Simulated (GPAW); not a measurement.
## Mg K-edge XANES of MgSe (F-43m)

What does one-electron theory with a core hole give for the Mg K edge of MgSe (F-43m)?

Calculated with GPAW 26.7.0; X-ray absorption from dipole matrix elements to empty bands, plane-wave PAW LDA.

### 1. The starting structure

The structure is cubic, space group F-43m (No. 216). The conventional cell has a = 5.938 Å, b = 5.938 Å, c = 5.938 Å, α = 90.00°, β = 90.00°, γ = 90.00°. Nearest to Se lie 4 Mg at 2.57 Å. Nearest to Mg lie 4 Se at 2.57 Å. Farther neighbours and most contacts between anions are not listed.

As a file:

```cif
data_structure
_symmetry_space_group_name_H-M 'F-43m'
_symmetry_Int_Tables_number 216
_cell_length_a 5.9379
_cell_length_b 5.9379
_cell_length_c 5.9379
_cell_angle_alpha 90.000
_cell_angle_beta 90.000
_cell_angle_gamma 90.000
_cell_volume 209.36
loop_
_atom_site_label
_atom_site_type_symbol
_atom_site_symmetry_multiplicity
_atom_site_Wyckoff_symbol
_atom_site_fract_x
_atom_site_fract_y
_atom_site_fract_z
_atom_site_occupancy
Se1 Se 4 c 0.25000 0.25000 0.25000 1
Mg1 Mg 4 a 0.00000 0.00000 0.00000 1
```

### 2. The field without a hole

The ground state comes first: it tells whether the system has a gap, which decides how the excited electron is treated.

The input, scf.py:

```python
import numpy as np
from ase import Atoms
from ase.parallel import parprint, paropen
from gpaw import GPAW, PW, FermiDirac, Mixer, MixerDif, setup_paths
from gpaw.test import gen
setup_paths.insert(0, '.')
gen('Mg', name='nch1s', xcname='LDA', corehole=(1, 0, 0), write_xml=True)
from gpaw.mpi import world
world.barrier()

atoms = Atoms('SeMg',
    cell=[[0, 2.96892769, 2.96892769],
     [2.96892769, 0, 2.96892769],
     [2.96892769, 2.96892769, 0]],
    scaled_positions=[[0.75, 0.75, 0.75],
     [0, 0, 0]],
    pbc=True)
atoms.calc = calc = GPAW(legacy_gpaw=True, mode=PW(430), xc='LDA', setups={1: 'nch1s'},
    kpts={'size': (7, 7, 7), 'gamma': True}, occupations=FermiDirac(0.05),
    charge=0, mixer=Mixer(0.1, 5, 50), maxiter=150,
    convergence={'density': 0.0001}, txt='scf.txt')
energy = atoms.get_potential_energy() + calc.get_reference_energy()
ef = calc.get_fermi_level()
out = dict(energy=energy, fermi=ef, forces=atoms.get_forces().tolist())
parprint(f'all-electron energy {energy:.4f} eV, Fermi level {ef:.4f} eV')
ev = np.array([[calc.get_eigenvalues(k, s) for k in range(len(calc.get_ibz_k_points()))] for s in range(calc.get_number_of_spins())])
out['homo'], out['lumo'], out['counts'] = ev[ev < ef].max(), ev[ev > ef].min(), sorted(set((ev < ef).sum((0, 2)).tolist()))
out['filled'] = (ev[:, 0] < ef).sum(1).tolist()
import json
with paropen('out.json', 'w') as f:
    json.dump(out, f)
```

Launch:

```console
$ OMP_NUM_THREADS=1 mpirun -n 4 gpaw python scf.py
```

Numbers of over 12 decimals in the logs are rounded to 6 here.

Log:

```text
Input parameters:
  convergence: {density: 0.0001}
  kpts: {gamma: True,
         size: (7, 7, 7)}
  maxiter: 150
  mixer: {backend: pulay,
          beta: 0.1,
          method: separate,
          nmaxold: 5,
          weight: 50}
  mode: {ecut: 430.0,
         name: pw}
  occupations: {fixmagmom: False,
                name: fermi-dirac,
                width: 0.05}
  setups: {1: nch1s}

Initialize ...

[... PAW data sets ...]

Reference energy: -71444.403657  # eV

Spin-paired calculation

[... convergence settings ...]
Symmetries present (total): 24
  [... symmetry matrices ...]

343 k-points: 7 x 7 x 7 Monkhorst-Pack grid
20 k-points in the irreducible part of the Brillouin zone
       k-points in crystal coordinates                weights
   0:     0.00000000    0.00000000    0.00000000          1/343
   1:     0.14285714    0.14285714    0.00000000          6/343
   2:     0.14285714    0.14285714    0.14285714          8/343
   3:     0.28571429    0.14285714    0.14285714         12/343
   4:     0.28571429    0.28571429    0.00000000          6/343
   5:     0.28571429    0.28571429    0.14285714         24/343
   6:     0.28571429    0.28571429    0.28571429          8/343
   7:     0.42857143   -0.28571429   -0.28571429         12/343
   8:     0.42857143    0.28571429   -0.42857143         48/343
   9:     0.42857143    0.28571429   -0.28571429         24/343
          ...
  19:     0.42857143    0.42857143    0.42857143          8/343

Wave functions: Plane wave expansion
  Cutoff energy: 430.000 eV
  Number of coefficients (min, max): 1046, 1073
  Pulay-stress correction: 0.000000 eV/Ang^3 (de/decut=0.000000)
  Using FFTW library
  Wavefunction extrapolation:
    Improved wavefunction reuse through dual PAW basis

Occupation numbers: Fermi-Dirac:
  width: 0.0500  # eV

Eigensolver
   Davidson(niter=2)

Densities:
  Coarse grid: 21*21*21 grid
  Fine grid: 42*42*42 grid
  Total Charge: 0.000000

Density mixing:
  Method: separate
  Backend: pulay
  Linear mixing parameter: 0.1
  old densities: 5
  Width of damping distribution: 1.1
  Damping of long wavelength oscillations: 50

[... Hamiltonian set-up ...]
Number of atoms: 2
Number of atomic orbitals: 12
Number of bands in calculation: 12
Number of valence electrons: 16
Bands to converge: occupied

... initialized

Initializing position-dependent things.

Density initialized from atomic densities
Creating initial wave functions:
  12 bands from LCAO basis set

                     Se

       Mg

Atomic positions and initial magnetic moments

Positions:
   0 Se     4.453392    4.453392    4.453392    ( 0.0000,  0.0000,  0.0000)
   1 Mg     0.000000    0.000000    0.000000    ( 0.0000,  0.0000,  0.0000)

Unit cell:
           periodic     x           y           z      points  spacing
  1. axis:    yes    0.000000    2.968928    2.968928    21     0.1632
  2. axis:    yes    2.968928    0.000000    2.968928    21     0.1632
  3. axis:    yes    2.968928    2.968928    0.000000    21     0.1632

  Lengths:   4.198698   4.198698   4.198698
  Angles:   60.000000  60.000000  60.000000

Effective grid spacing dv^(1/3) = 0.1781

iter:   1    -8.799729
iter:   2    -8.688614   -1.11  -1.11
iter:   3    -8.490641   -1.27  -1.19
iter:   4    -8.489223   -2.20  -1.58
iter:   5    -8.487275c  -2.85  -1.76
iter:   6    -8.486921c  -3.49  -2.67
iter:   7    -8.486989c  -4.41  -3.10
iter:   8    -8.486859c  -4.85  -2.92
iter:   9    -8.486858c  -5.70  -3.81
iter:  10    -8.486860c  -6.09  -3.76
iter:  11    -8.486859c  -6.57  -3.91
iter:  12    -8.486859c  -7.02  -4.45c
iter:  13    -8.486859c  -7.36  -4.45c
iter:  14    -8.486859c  -7.62c -4.41c

Converged after 14 iterations.

Dipole moment: (3.163825, 3.163825, 3.163825) |e|*Ang

Energy contributions relative to reference atoms: (reference = -71444.403657)

Kinetic:         +9.743224
Potential:       -8.797803
External:        +0.000000
XC:              -9.314783
Entropy (-ST):   -0.000000
Local:           -0.117497
SIC:             +0.000000
--------------------------
Free energy:     -8.486859
Extrapolated:    -8.486859

Showing only first 2 kpts
 Kpt  Band  Eigenvalues  Occupancy
  0     6      1.78641    2.00000
  0     7      1.78641    2.00000
  0     8      4.19865    0.00000
  0     9      8.80263    0.00000

  1     6      1.52793    2.00000
  1     7      1.52793    2.00000
  1     8      5.46540    0.00000
  1     9      8.06035    0.00000

Fermi level: 2.77954

Gap: 2.412 eV
Transition (v -> c):
  (s=0, k=0, n=7, [0.00, 0.00, 0.00]) -> (s=0, k=0, n=8, [0.00, 0.00, 0.00])
No difference between direct/indirect transitions

Forces in eV/Ang:
  0 Se    0.00000   -0.00000   -0.00000
  1 Mg    0.00000   -0.00000    0.00000
Scalar-relativistic atomic LDA calculation for Mg (Magnesium, Z=12)
Core hole in 1s state (1s occupation: 2.0)
450 radial gridpoints.
|------------------------------------------------|
|------------------------------------------------|
[... the atom generator's iteration count ...]

Energy contributions:
-------------------------
Kinetic:     +199.421891
XC:           -15.478236
Potential:   -383.390681
-------------------------
Total:       -199.447026

state      eigenvalue         ekin         rmax
-----------------------------------------------
1s^2.0 :   -46.058148    66.987568        0.085
2s^2.0 :    -2.913890     8.631240        0.548
2p^6.0 :    -1.717103     7.802539        0.477
3s^2.0 :    -0.175717     0.684522        2.514
3p^0.0 :    -0.050476     0.349037        3.500
-----------------------------------------------
(units: Bohr and Hartree)

Generating PAW setup
Kinetic energy of the core from tauc = 134.219440
Cutoffs:
rc(s)=2.060
rc(p)=2.050
rc(d)=1.960
rc(vbar)=2.000
rc(comp)=1.950
rc(nct)=2.060

Kinetic energy of the core states: 133.975135
Charge: 0.0
Core electrons: 2.0
Valence electrons: 10.0
Pseudo-core charge: 0.000000
Shape function alpha=2.630
Pseudo-electron charge 2.915379
state    eigenvalue         norm
--------------------------------
2s(2) :    -2.913890     0.147237
3s(2) :    -0.175717     1.006311
2p(6) :    -1.717103     0.101380
3p(0) :    -0.050476     0.993759
*d    :     0.000000
--------------------------------

Diagonalizing with gridspacing h=0.050

state   all-electron     PAW
-------------------------------
2s:      -2.913890    -2.914469
2p:      -1.717103    -1.717995
*d:                    0.032132
*f:                    0.068122
-------------------------------
all-electron energy -71452.8905 eV, Fermi level 2.7795 eV
```

Elapsed: 3.5 s, on 4 MPI ranks of Arm Neoverse V2, shared host; peak memory 0.16 GiB; 13 s of CPU time.

The mesh shows a gap of 2.41 eV, so the hole is first treated in a charged cell, without the excited electron.

### 3. Spectrum without a core hole, Mg atom 2

This cheap baseline ignores the attraction of the hole: it shows the absorber's empty states as they are in the ground state. The data set with a hole of occupation 0 only carries the core orbital.

The absorber has 4 Se at 2.57 Å (tetrahedral, site symmetry -43m).

The input, xas.py:

```python
import numpy as np
from ase import Atoms
from ase.parallel import parprint, paropen
from gpaw import GPAW, PW, FermiDirac, Mixer, MixerDif, setup_paths
from gpaw.test import gen
setup_paths.insert(0, '.')
gen('Mg', name='nch1s', xcname='LDA', corehole=(1, 0, 0), write_xml=True)
from gpaw.mpi import world
world.barrier()

atoms = Atoms('SeMg',
    cell=[[0, 2.96892769, 2.96892769],
     [2.96892769, 0, 2.96892769],
     [2.96892769, 2.96892769, 0]],
    scaled_positions=[[0.75, 0.75, 0.75],
     [0, 0, 0]],
    pbc=True)
atoms.calc = calc = GPAW(legacy_gpaw=True, mode=PW(430), xc='LDA', setups={1: 'nch1s'},
    kpts={'size': (7, 7, 7), 'gamma': True}, occupations=FermiDirac(0.02),
    charge=0, mixer=Mixer(0.1, 5, 50), maxiter=150,
    convergence={'density': 0.0001}, txt='scf.txt')
energy = atoms.get_potential_energy() + calc.get_reference_energy()
ef = calc.get_fermi_level()
out = dict(energy=energy, fermi=ef, forces=atoms.get_forces().tolist())
parprint(f'all-electron energy {energy:.4f} eV, Fermi level {ef:.4f} eV')
ev = np.array([[calc.get_eigenvalues(k, s) for k in range(len(calc.get_ibz_k_points()))] for s in range(calc.get_number_of_spins())])
out['homo'], out['lumo'], out['counts'] = ev[ev < ef].max(), ev[ev > ef].min(), sorted(set((ev < ef).sum((0, 2)).tolist()))
out['filled'] = (ev[:, 0] < ef).sum(1).tolist()

from ase.units import Ha
from gpaw.xas import dipole_matrix_elements
nb = int(calc.get_number_of_electrons() / 2) + 34
top = nb
nscf = calc.fixed_density(kpts={'size': (4, 4, 4), 'gamma': True},
    convergence={'eigenstates': 1.0}, txt='nscf.txt')
nscf.diagonalize_full_hamiltonian(nbands=nb)
cell = atoms.cell.array
ops = [cell.T @ U.T @ np.linalg.inv(cell.T) for U in nscf.wfs.kd.symmetry.op_scc]
filled = [8]  # bands filled in the ground state, by spin
E = np.arange(-25, 34, 0.1)
fwhm = np.interp(E, [4, 25], [0.9, 3.5])
Y, X, zero, highest = 0, 0, 1e9, 1e9
for spin in range(nscf.get_number_of_spins()):
    wfs = nscf.wfs
    A = dipole_matrix_elements(wfs.setups[1])
    eps = np.zeros((wfs.kd.nibzkpts, nb))
    d = np.zeros((3, A.shape[1], wfs.kd.nibzkpts, nb), complex)
    for kpt in wfs.kpt_u:
        if kpt.s == spin and 1 in kpt.P_ani:
            eps[kpt.k] = kpt.eps_n * Ha
            d[:, :, kpt.k] = (kpt.weight * wfs.nspins / 2) ** 0.5 * np.inner(A, kpt.P_ani[1])
    world.sum(eps)
    world.sum(d)
    T = np.einsum('amkn,bmkn->abkn', d, d.conj()).real
    T = sum(np.einsum('ai,ijkn,bj->abkn', R, T, R) for R in ops) / len(ops)
    empty = np.ones_like(eps, bool) & (np.arange(nb) >= filled[spin])
    zero, highest = min(zero, eps[empty].min()), min(highest, eps[:, top - 1].min())
    lines = [(eps, T, empty)] if spin == 0 else lines + [(eps, T, empty)]
for eps, T, empty in lines:
    f = np.einsum('aakn->akn', T).reshape(3, -1)
    x = eps.ravel() - zero
    w = np.interp(x, E, fwhm) / 2.35482
    g = np.exp(-0.5 * ((E[:, None] - x) / w) ** 2) / (w * (2 * np.pi) ** 0.5)
    Y = Y + (f * empty.ravel()) @ g.T
    X = X + (f * ~empty.ravel()) @ g.T
out.update(E=E.round(2).tolist(), xas=Y.tolist(), xes=X.tolist(), zero=zero, valid=highest - zero, nk=len(eps), nb=nb)
for i in range(0, len(E), 10):
    parprint(f'{E[i]:7.2f}', *(f'{v:10.3e}' for v in Y[:, i]))
import json
with paropen('out.json', 'w') as f:
    json.dump(out, f)
```

Launch:

```console
$ OMP_NUM_THREADS=1 mpirun -n 4 gpaw python xas.py
```

Log:

```text
Input parameters:
  convergence: {density: 0.0001}
  kpts: {gamma: True,
         size: (7, 7, 7)}
  maxiter: 150
  mixer: {backend: pulay,
          beta: 0.1,
          method: separate,
          nmaxold: 5,
          weight: 50}
  mode: {ecut: 430.0,
         name: pw}
  occupations: {fixmagmom: False,
                name: fermi-dirac,
                width: 0.02}
  setups: {1: nch1s}

Initialize ...

[...]
*d    :     0.000000
--------------------------------

Diagonalizing with gridspacing h=0.050

state   all-electron     PAW
-------------------------------
2s:      -2.913890    -2.914469
2p:      -1.717103    -1.717995
*d:                    0.032132
*f:                    0.068122
-------------------------------
all-electron energy -71452.8905 eV, Fermi level 2.4795 eV
[...]
32.00  9.211e-06  9.211e-06  9.211e-06
  33.00  8.303e-06  8.303e-06  8.303e-06
[key lines of the parts left out:]
Converged after 14 iterations.
Dipole moment: (3.163825, 3.163825, 3.163825) |e|*Ang
Free energy:     -8.486859
Fermi level: 2.47954
```

Run time: 9.3 s. Hardware: 4 MPI ranks; peak memory 0.29 GiB; 37 s of CPU time.

The Mg K spectrum, Mg atom 2, no core hole (energy from the lowest empty level; intensity scaled to a mean of 1 over the first 20 eV):

```
E (eV)  intensity
  -2.0       0.00
  -1.5       0.00
  -1.0       0.00
  -0.5       0.00
   0.0       0.01
   0.5       0.05
   1.0       0.13
   1.5       0.38
   2.0       0.74
   2.5       0.53
   3.0       0.46
   3.5       0.35
   4.0       0.65
   4.5       1.78
   5.0       2.50
   5.5       2.06
   6.0       1.72
   6.5       1.26
   7.0       0.68
   7.5       0.56
   8.0       0.76
   8.5       0.95
   9.0       0.99
   9.5       0.99
  10.0       1.13
  10.5       1.49
  11.0       1.85
  11.5       1.91
  12.0       1.52
  12.5       0.93
  13.0       0.46
  13.5       0.26
  14.0       0.32
  14.5       0.57
  15.0       0.95
  15.5       1.35
  16.0       1.62
  16.5       1.67
  17.0       1.54
  17.5       1.32
  18.0       1.08
  18.5       0.86
  19.0       0.68
  19.5       0.55
  20.0       0.50
  20.5       0.53
  21.0       0.65
  21.5       0.81
  22.0       0.97
  22.5       1.08
  23.0       1.12
  23.5       1.09
  24.0       1.01
  24.5       0.92
  25.0       0.83
  25.5       0.74
  26.0       0.67
  26.5       0.61
  27.0       0.55
  27.5       0.51
  28.0       0.49
  28.5       0.50
  29.0       0.56
  29.5       0.64
  30.0       0.74
  30.5       0.84
  31.0       0.92
  31.5       0.98
  32.0       0.99
```

Main maxima below 24 eV (height): 2.0 eV (0.74), 5.0 eV (2.50), 11.3 eV (1.94), 16.4 eV (1.68) and 23.0 eV (1.12). A K edge sees empty p states on the absorber.

The same matrix elements for filled bands give the Mg K emission of Mg atom 2 (ground-state approximation; energy from the lowest empty level, largest value 1):

```
E (eV)  emission
-24.00      0.00
-23.25      0.00
-22.50      0.00
-21.75      0.00
-21.00      0.00
-20.25      0.00
-19.50      0.00
-18.75      0.00
-18.00      0.00
-17.25      0.00
-16.50      0.00
-15.75      0.00
-15.00      0.00
-14.25      0.04
-13.50      0.22
-12.75      0.05
-12.00      0.00
-11.25      0.00
-10.50      0.00
 -9.75      0.00
 -9.00      0.00
 -8.25      0.00
 -7.50      0.00
 -6.75      0.00
 -6.00      0.05
 -5.25      0.23
 -4.50      0.39
 -3.75      0.95
 -3.00      0.95
 -2.25      0.25
 -1.50      0.00
 -0.75      0.00
  0.00      0.00
  0.75      0.00
  1.50      0.00
  2.25      0.00
  3.00      0.00
```

Emission maxima: -13.4 eV (0.23) and -3.2 eV (1.00).

### 4. Reference energy of the supercell

The photon energy needs a difference of total energies, so the cell and mesh of the coming hole run are first run without a hole.

scf.py, as its differences from that of step 2:

```diff
@@ -10,11 +10,21 @@
 
-atoms = Atoms('SeMg',
-    cell=[[0, 2.96892769, 2.96892769],
-     [2.96892769, 0, 2.96892769],
-     [2.96892769, 2.96892769, 0]],
-    scaled_positions=[[0.75, 0.75, 0.75],
-     [0, 0, 0]],
+atoms = Atoms('Se6Mg6',
+    cell=[[-5.93785539, -2.96892769, -2.96892769],
+     [5.93785539, -2.96892769, -2.96892769],
+     [-2.96892769, -5.93785539, 2.96892769]],
+    scaled_positions=[[0.875, 0.625, 0],
+     [0.375, 0.125, 0],
+     [0.20833333, 0.625, 0.33333333],
+     [0.70833333, 0.125, 0.33333333],
+     [0.54166667, 0.625, 0.66666667],
+     [0.04166667, 0.125, 0.66666667],
+     [0, 0, 0],
+     [0.5, 0.5, 0],
+     [0.33333333, 0, 0.33333333],
+     [0.83333333, 0.5, 0.33333333],
+     [0.66666667, 0, 0.66666667],
+     [0.16666667, 0.5, 0.66666667]],
     pbc=True)
-atoms.calc = calc = GPAW(legacy_gpaw=True, mode=PW(430), xc='LDA', setups={1: 'nch1s'},
-    kpts={'size': (7, 7, 7), 'gamma': True}, occupations=FermiDirac(0.05),
+atoms.calc = calc = GPAW(legacy_gpaw=True, mode=PW(430), xc='LDA', setups={6: 'nch1s'},
+    kpts={'size': (2, 2, 2), 'gamma': True}, occupations=FermiDirac(0.02),
     charge=0, mixer=Mixer(0.1, 5, 50), maxiter=150,
```

Launch:

```console
$ OMP_NUM_THREADS=1 mpirun -n 4 gpaw python scf.py
```

Log:

```text
Input parameters:
  convergence: {density: 0.0001}
  kpts: {gamma: True,
         size: (2, 2, 2)}
  maxiter: 150
  mixer: {backend: pulay,
          beta: 0.1,
          method: separate,
          nmaxold: 5,
          weight: 50}
  mode: {ecut: 430.0,
         name: pw}
  occupations: {fixmagmom: False,
                name: fermi-dirac,
                width: 0.02}
  setups: {6: nch1s}

Initialize ...

[...]
2s(2) :    -2.913890     0.147237
3s(2) :    -0.175717     1.006311
2p(6) :    -1.717103     0.101380
3p(0) :    -0.050476     0.993759
*d    :     0.000000
--------------------------------

Diagonalizing with gridspacing h=0.050

state   all-electron     PAW
-------------------------------
2s:      -2.913890    -2.914469
2p:      -1.717103    -1.717995
*d:                    0.032132
*f:                    0.068122
-------------------------------
all-electron energy -428717.2534 eV, Fermi level 2.4795 eV
[key lines of the parts left out:]
Converged after 16 iterations.
Dipole moment: (-2.435839, 8.259241, 8.259242) |e|*Ang
Free energy:    -50.831484
Fermi level: 2.47953
```

The job ended after 22 s (4 MPI ranks; peak memory 0.28 GiB).

Reference energy: -428717.253 eV with the cores included.

(Part 1 of 3 ends here.)

[Banner, clock and machine lines of the logs are left out without a mark of their own.]

[Logs are printed without paths, hosts, clocks, repeated set-up lines and the standing remarks that a program may print on its own settings, such as how far it seeks lower states.]

[Hosts, paths, dates, database ids (printed as entryN), source tags and the programs' standing remarks are cut or masked in the printed files.]

[Lists of maxima count a maximum above −3 eV only where it reaches 4 % of the highest in the window and stands out from its surroundings by 2 % of it (1.5 % where it reaches 55 %); shoulders and weaker maxima are passed over, and of the rest the first, up to two pre-edge ones and the few strongest are named.]
